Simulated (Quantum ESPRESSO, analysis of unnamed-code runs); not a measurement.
# Calculated records

**Vibrations at H_i in LiCl (Fm-3m) from displaced atoms (Quantum ESPRESSO)**

The cell holds 55 atoms: 27 Li, 27 Cl and 1 H. Cell: a = 10.921 Å, b = 10.921 Å, c = 10.921 Å, α = 60.0°, β = 60.0°, γ = 60.0°. It derives from LiCl. Nearest the centre at fractional (0.417, 0.583, 0.583): Cl28 at 1.14 Å, H55 at 1.24 Å, Li35 at 1.62 Å, Cl16 at 2.58 Å, Cl34 at 2.89 Å, Cl12 at 2.89 Å, Cl30 at 2.94 Å, Li51 at 2.98 Å. The cell carries charge +1.

| Quantity | Value |
| --- | --- |
| method | Quantum ESPRESSO plane-wave DFT, PBE, PseudoDojo 0.4.1 SR PBE standard potentials; relaxation of all atoms of a defect supercell at fixed charge in a uniform background (and 2 further levels or steps) |
| program | Quantum ESPRESSO 7.5 and analysis of the unnamed code runs 0.2.0 |
| settings of one run | cutoff 1006.82 eV, 143 bands, potential files Li: Li.upf, Cl: Cl.upf, H: H.upf, valence Li: 3.0, Cl: 7.0, H: 1.0 e, potential kinds Li: nc, Cl: nc, H: nc |
| cost | 31 runs, 45 min in all on 4 MPI ranks of Arm Neoverse V2, shared host (the runs of this entry) |
| notes | The cell carries charge +1 in a uniform background. Limits: harmonic modes at zero temperature, one cell at the zone centre, and PBE’s own bond lengths, which move frequencies by a few per cent; hydrogen in a bridge or a short hydrogen bond is strongly anharmonic, and modes on the outer displaced atoms depend on the cut. |
| atoms displaced | 5 |
| highest modes | 965, 946, 732, 342 cm⁻¹ |
| highest mode lies on | H55, share 0.96 |

The highest mode lies at 965 cm⁻¹, with a share of 0.96 on H55. In the relaxed cell the nearest neighbours of H55 are Cl28 at 1.55 Å, Cl16 at 1.56 Å and Li33 at 2.24 Å.

[Hosts, paths, dates, database ids (printed as entryN), source tags and the programs' standing remarks are cut or masked in the printed files.]
